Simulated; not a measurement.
# TaC (Fm-3m): free strain along [001] against strain, fitted and tested on a withheld row

The database entry behind the starting cell differs from later determinations by our own check (0.1 to 0.3 % short, probably kX units), so it need not match the best structure at ambient conditions.

System: TaC (Fm-3m), 1 C and 1 Ta in the cell. From the study “TaC (Fm-3m): modes against biaxial strain in the (001) plane”.

Method: DFT LDA, scalar-relativistic, plane waves, PAW; PAW set soft_1. Settings shared by all rows: cutoff 420 eV, 16×16×16 k-mesh. Spin-orbit coupling is left out, which can matter for the heavy elements here. The runs are without spin polarisation, although the cell has an odd electron count. The PAW files were made for PBE; the program adapts parts of them to the functional of the run, but their partial waves stay those of PBE, an approximation that was not tested in this session. Only the zone centre was solved, so an instability at another wavevector cannot show here.

Stress is positive in compression; energies are extrapolated to zero smearing, and E0 is that at rest; the edges not held and the atoms are relaxed in each cell; all runs use 16×16×16 k points and Methfessel-Paxton smearing of 0.2 eV.

Results; the value marked ? is withheld:

| strain (%) | free strain along [001] (%) |
| --- | --- |
| -4 | 1.343 |
| -3 | 0.909 |
| -2 | 0.535 |
| -1 | 0.251 |
| 0 | 0.000 |
| 1 | -0.253 |
| 2 | -0.526 |
| 3 | ? |
| 4 | -1.218 |

Q: Choose a law, fit it, and give the withheld free strain along [001] (strain = 3 %).

**Law.** A free edge answers a strain in proportion at first, so a cubic holds the ratio and its change. In symbols, y = c0 + c1 x + c2 x² + c3 x³, both in %, with free strain along [001] in %.

**Fit.** Least squares on 8 rows gives c0 = -0.0057877, c1 = -0.24881, c2 = 0.0043123 and c3 = -0.0044794.

| strain (%) | computed | fit | computed − fit |
| --- | --- | --- | --- |
| -4 | 1.343 | 1.3451 | -0.0021 |
| -3 | 0.909 | 0.9004 | 0.0086 |
| -2 | 0.535 | 0.5449 | -0.0099 |
| -1 | 0.251 | 0.2518 | -0.0008 |
| 0 | 0.000 | -0.0058 | 0.0058 |
| 1 | -0.253 | -0.2548 | 0.0018 |
| 2 | -0.526 | -0.5220 | -0.0040 |
| 4 | -1.218 | -1.2187 | 0.0007 |

At zero strain the ratio is −c1 = 0.249, which for a (001) plane of a cubic crystal is 2 C12/C11.

**Prediction.** At strain = 3 % the law predicts -0.8344 %. The computed value is -0.853 %, 0.0186 below the prediction (2.2 % of it). The row lies between fitted rows, so this is an interpolation. The miss is 3.5 times the rms residual of the fit, 0.0054.

Measured cost of this study's runs, whether or not they are used above (LDA, TaC, 2 atoms, k-mesh 16×16×16, cutoff 420 eV), all on 4 threads of Intel Xeon at 2.70GHz, shared host:

| run | runs | wall time |
| --- | --- | --- |
| cell relaxation | 10 | 3.5 to 12 s each |
| DFPT phonons | 9 | 10 to 29 s each |

[Hosts, paths, dates, database ids (printed as entryN), source tags and the programs' standing remarks are cut or masked in the printed files.]
